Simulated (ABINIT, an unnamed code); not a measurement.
# RbHO (P2_1/m): Bethe-Salpeter spectra with ABINIT, part 2 of 2

How far does the k mesh set the exciton binding of RbHO (P2_1/m)?

ABINIT 10.8.3 and the unnamed code; LDA and many-body steps on it, plane waves. Known limits of the many-body steps: not at the basis limit; no spin-orbit coupling; coarse k mesh; bindings not settled in the k mesh.

So far. Step 12 (Empty states on the mesh, 4×4×4 mesh, 34 bands): On this mesh the gap is 3.185 eV.

### Step 13. Denser, shifted k mesh (4×4×4)

This step: Bethe-Salpeter equation on LDA with a scissors shift, plane waves, norm-conserving pseudopotentials.

Input file run.abi:

```
acell 3*1.0 Angstrom
rprim 
  4.172359117500 0.000000000000 0.000000000000
  0.000000000000 4.156202050000 0.000000000000
  -1.455681873500 0.000000000000 5.771725941300
ntypat 3
znucl 37 1 8
natom 6
typat 1 1 2 2 3 3
xred 
  0.173336760000 0.250000000000 0.288281310000
  0.826663240000 0.750000000000 0.711718690000
  0.477848900000 0.250000000000 0.922349690000
  0.522151100000 0.750000000000 0.077650310000
  0.329041530000 0.250000000000 0.769892590000
  0.670958470000 0.750000000000 0.230107410000
pp_dirpath "pseudos"
pseudos "Rb.upf, H.upf, O.upf"
ecut 36
ngkpt 4 4 4
nshiftk 1
shiftk 0.11 0.21 0.31
kptopt 3
chksymbreak 0
istwfk *1
occopt 1
irdwfk 1
optdriver 99
bs_calctype 1
mbpt_sciss 2.513 eV
bs_loband 11
nband 22
bs_exchange_term 1
bs_coulomb_term 21
bs_coupling 0
bs_algorithm 2
bs_freq_mesh 0 12 0.1 eV
zcut 0.15 eV
ecuteps 3
ecutwfn 18
inclvkb 2
mdf_epsinf 2.56
irdden 1
bs_haydock_niter 300
bs_haydock_tol -0.02 0
indata_prefix "in"
outdata_prefix "out"
tmpdata_prefix "tmp"
```

Command:

```console
> OMP_NUM_THREADS=1 mpirun -n 4 abinit run.abi > log
```

Numbers from this step:

```yaml
direct_gap_of_the_transition_levels: 5.754 eV
transitions_in_the_window: 2304
coulomb_term_of_one_mesh_cell: 0.8592 eV
```

Mean over the three Cartesian directions of q; broadening 0.15 eV; transition window only. Limits: finite bands, cutoff and mesh; no spin-orbit coupling; coarse k mesh; exciton not shown settled in the k mesh. The ε₂ by photon energy; read off at these points:

| photon energy (eV) | BSE | no electron-hole interaction | Kohn-Sham, no shift |
| --- | --- | --- | --- |
| 0.00 | 0 | 0 | 0 |
| 0.30 | 0.00163 | 6.3e-4 | 0.00197 |
| 0.60 | 0.00333 | 0.00127 | 0.0041 |
| 1.00 | 0.00577 | 0.00217 | 0.0072 |
| 1.30 | 0.0079 | 0.0029 | 0.0100 |
| 1.60 | 0.0103 | 0.00367 | 0.0135 |
| 1.90 | 0.0133 | 0.00453 | 0.0182 |
| 2.30 | 0.0185 | 0.0058 | 0.0281 |
| 2.60 | 0.0239 | 0.0069 | 0.0428 |
| 2.90 | 0.0316 | 0.00817 | 0.0828 |
| 3.20 | 0.0435 | 0.00967 | 0.289 |
| 3.50 | 0.0637 | 0.0115 | 0.432 |
| 3.90 | 0.128 | 0.0148 | 0.297 |
| 4.20 | 0.293 | 0.0182 | 0.524 |
| 4.50 | 1.30 | 0.0230 | 0.783 |
| 4.60 | 2.02 | 0.0251 | 0.715 |
| 4.80 | 1.87 | 0.0306 | 0.728 |
| 5.10 | 0.885 | 0.0446 | 0.934 |
| 5.50 | 0.748 | 0.113 | 1.03 |
| 5.80 | 0.417 | 0.355 | 1.19 |
| 6.10 | 0.444 | 0.368 | 1.30 |
| 6.40 | 0.661 | 0.296 | 1.39 |
| 6.80 | 1.64 | 0.579 | 1.59 |
| 6.90 | 1.67 | 0.692 | 1.72 |
| 7.10 | 1.37 | 0.730 | 1.85 |
| 7.40 | 1.37 | 0.836 | 1.64 |
| 7.70 | 1.40 | 0.939 | 1.16 |
| 8.00 | 1.72 | 1.02 | 1.00 |
| 8.20 | 1.93 | 1.12 | 0.924 |
| 8.40 | 1.38 | 1.24 | 0.997 |
| 8.70 | 0.962 | 1.33 | 1.20 |
| 9.00 | 0.862 | 1.38 | 1.26 |
| 9.30 | 0.626 | 1.58 | 1.21 |
| 9.60 | 0.748 | 1.85 | 0.794 |
| 10.00 | 0.733 | 1.53 | 0.682 |
| 10.30 | 1.05 | 1.05 | 0.706 |
| 10.40 | 1.07 | 1.02 | 0.678 |
| 10.60 | 0.854 | 0.957 | 0.676 |
| 10.90 | 0.692 | 0.990 | 0.579 |
| 11.30 | 0.469 | 1.20 | 0.389 |
| 11.60 | 0.437 | 1.33 | 0.299 |
| 11.90 | 0.377 | 1.05 | 0.245 |

### Step 14. Window without empty bands

run.abi: that of step 13 with these lines changed.

```diff
@@ -19,6 +19,6 @@
 ecut 36
-ngkpt 4 4 4
+ngkpt 2 2 2
 nshiftk 1
-shiftk 0.11 0.21 0.31
-kptopt 3
+shiftk 0 0 0
+kptopt 1
 chksymbreak 0
@@ -30,17 +30,14 @@
 mbpt_sciss 2.513 eV
-bs_loband 11
-nband 22
+bs_loband 13
+nband 16
 bs_exchange_term 1
-bs_coulomb_term 21
+bs_coulomb_term 11
 bs_coupling 0
-bs_algorithm 2
-bs_freq_mesh 0 12 0.1 eV
+bs_algorithm 1
+bs_freq_mesh 0 9 0.05 eV
 zcut 0.15 eV
-ecuteps 3
+ecuteps 3.6
 ecutwfn 18
 inclvkb 2
-mdf_epsinf 2.56
-irdden 1
-bs_haydock_niter 300
-bs_haydock_tol -0.02 0
+irdscr 1
 indata_prefix "in"
```

The run stopped with an error.

The program's words: BSp%nbnds cannot be smaller than homo while BSp%nbnds = 16 and Dtset%nelect =    32.00

The fault put into this input: window without empty bands.

### Step 15. The runs together

| run | mesh | transitions | broadening (eV) | direct gap (eV) | lowest state (eV) | binding (eV) | mesh cell's term (eV) | tallest peak (eV) | height |
| --- | --- | --- | --- | --- | --- | --- | --- | --- | --- |
| excitons | 2×2×2 | 288 | 0.15 | 5.575 | 3.965 | 1.611 | 1.739 | 4.00 | 3.07 |
| triplet (no exchange term) | 2×2×2 | 96 | 0.15 | 5.575 | 3.917 | 1.658 | 1.739 | - | - |
| beyond Tamm-Dancoff | 2×2×2 | 96 | 0.15 | 5.575 | 3.990 | 1.585 | 1.739 | 4.00 | 2.82 |
| model screening | 2×2×2 | 288 | 0.15 | 5.575 | - | - | 1.718 | 4.00 | 3.02 |
| denser, shifted k mesh (4×4×2) | 4×4×2 | 1152 | 0.15 | 5.930 | - | - | 1.082 | 4.70 | 2.07 |
| denser, shifted k mesh (4×4×4) | 4×4×4 | 2304 | 0.15 | 5.754 | - | - | 0.859 | 4.60 | 2.02 |

### Step 16. Summary of results

```yaml
excitons: lowest state 3.965 eV (not settled in the k mesh)
triplet_no_exchange_term: lowest state 3.917 eV (not settled in the k mesh)
beyond_tamm_dancoff: lowest state 3.990 eV (not settled in the k mesh)
model_screening: tallest peak 4.0 eV
denser_shifted_k_mesh_4x4x2: tallest peak 4.7 eV
denser_shifted_k_mesh_4x4x4: tallest peak 4.6 eV
```

**Reading.** On the 2×2×2 mesh the lowest exciton lies at 3.965 eV, 1.611 eV below the direct gap; one cell of the mesh carries a screened Coulomb term of 1.74 eV by a cubic estimate, rough for this lattice, so this binding is not shown settled. Triplet (no exchange term), against «excitons (2×2×2)»: the lowest state moves by −0.048 eV (keys changed: bs_loband, nband, bs_exchange_term and bs_freq_mesh). Triplets are dark. Beyond Tamm-Dancoff, against «excitons (2×2×2)»: the lowest state moves by +0.025 eV (keys changed: bs_loband, nband, bs_coupling and bs_freq_mesh). Model screening, against «excitons (2×2×2)»: the tallest peak stays (keys changed: bs_coulomb_term, bs_algorithm, irdscr, mdf_epsinf, irdden, bs_haydock_niter and bs_haydock_tol). Denser, shifted k mesh (4×4×2), against «model screening (2×2×2)»: the tallest peak goes from 4.00 eV to 4.70 eV (keys changed: ngkpt, shiftk, kptopt and ecuteps). Denser, shifted k mesh (4×4×4), against «denser, shifted k mesh (4×4×2)»: the tallest peak goes from 4.70 eV to 4.60 eV (keys changed: ngkpt). For «beyond Tamm-Dancoff» the program prints the energy to 0.01 eV alone, so further digits and smaller shifts mean nothing. A rigid shift treats all transitions alike. In the G0W0 table the openings from the upper filled bands to the empty bands at the same k run from +2.52 to +2.82 eV (median +2.67), where the shift is +2.51 eV, so peaks stand off by such differences. Lines within a few meV of each other can be one level split by numerical noise, or distinct levels. Screening is static and electronic alone, and only transitions inside the band window count. The 2×2×2 mesh is coarse for this cell, which bears on the long-range parts of exchange and screening. The many-body steps are scalar-relativistic: spin-orbit coupling is not in them.

[Paths, hosts, dates, memory and timing lines, banners, echoed tables and standing remarks are left out of the program output.]

[Logs are printed without paths, hosts, clocks, repeated set-up lines and the standing remarks that a program may print on its own settings, such as how far it seeks lower states.]

[Runs of the session that timed out or met a known fault of the program may be left out.]

[Hosts, paths, dates, database ids (printed as entryN), source tags and the programs' standing remarks are cut or masked in the printed files.]

[G0W0 gaps are taken among the corrected bands and points alone; a level outside them can change the order at an edge.]

[Where the unnamed code stands beside ABINIT at settings called matched, ABINIT's density can come from a denser mesh and the files from another edition; pairs whose starting gaps differed by over 0.03 eV were left out, so agreement reads better than it is.]
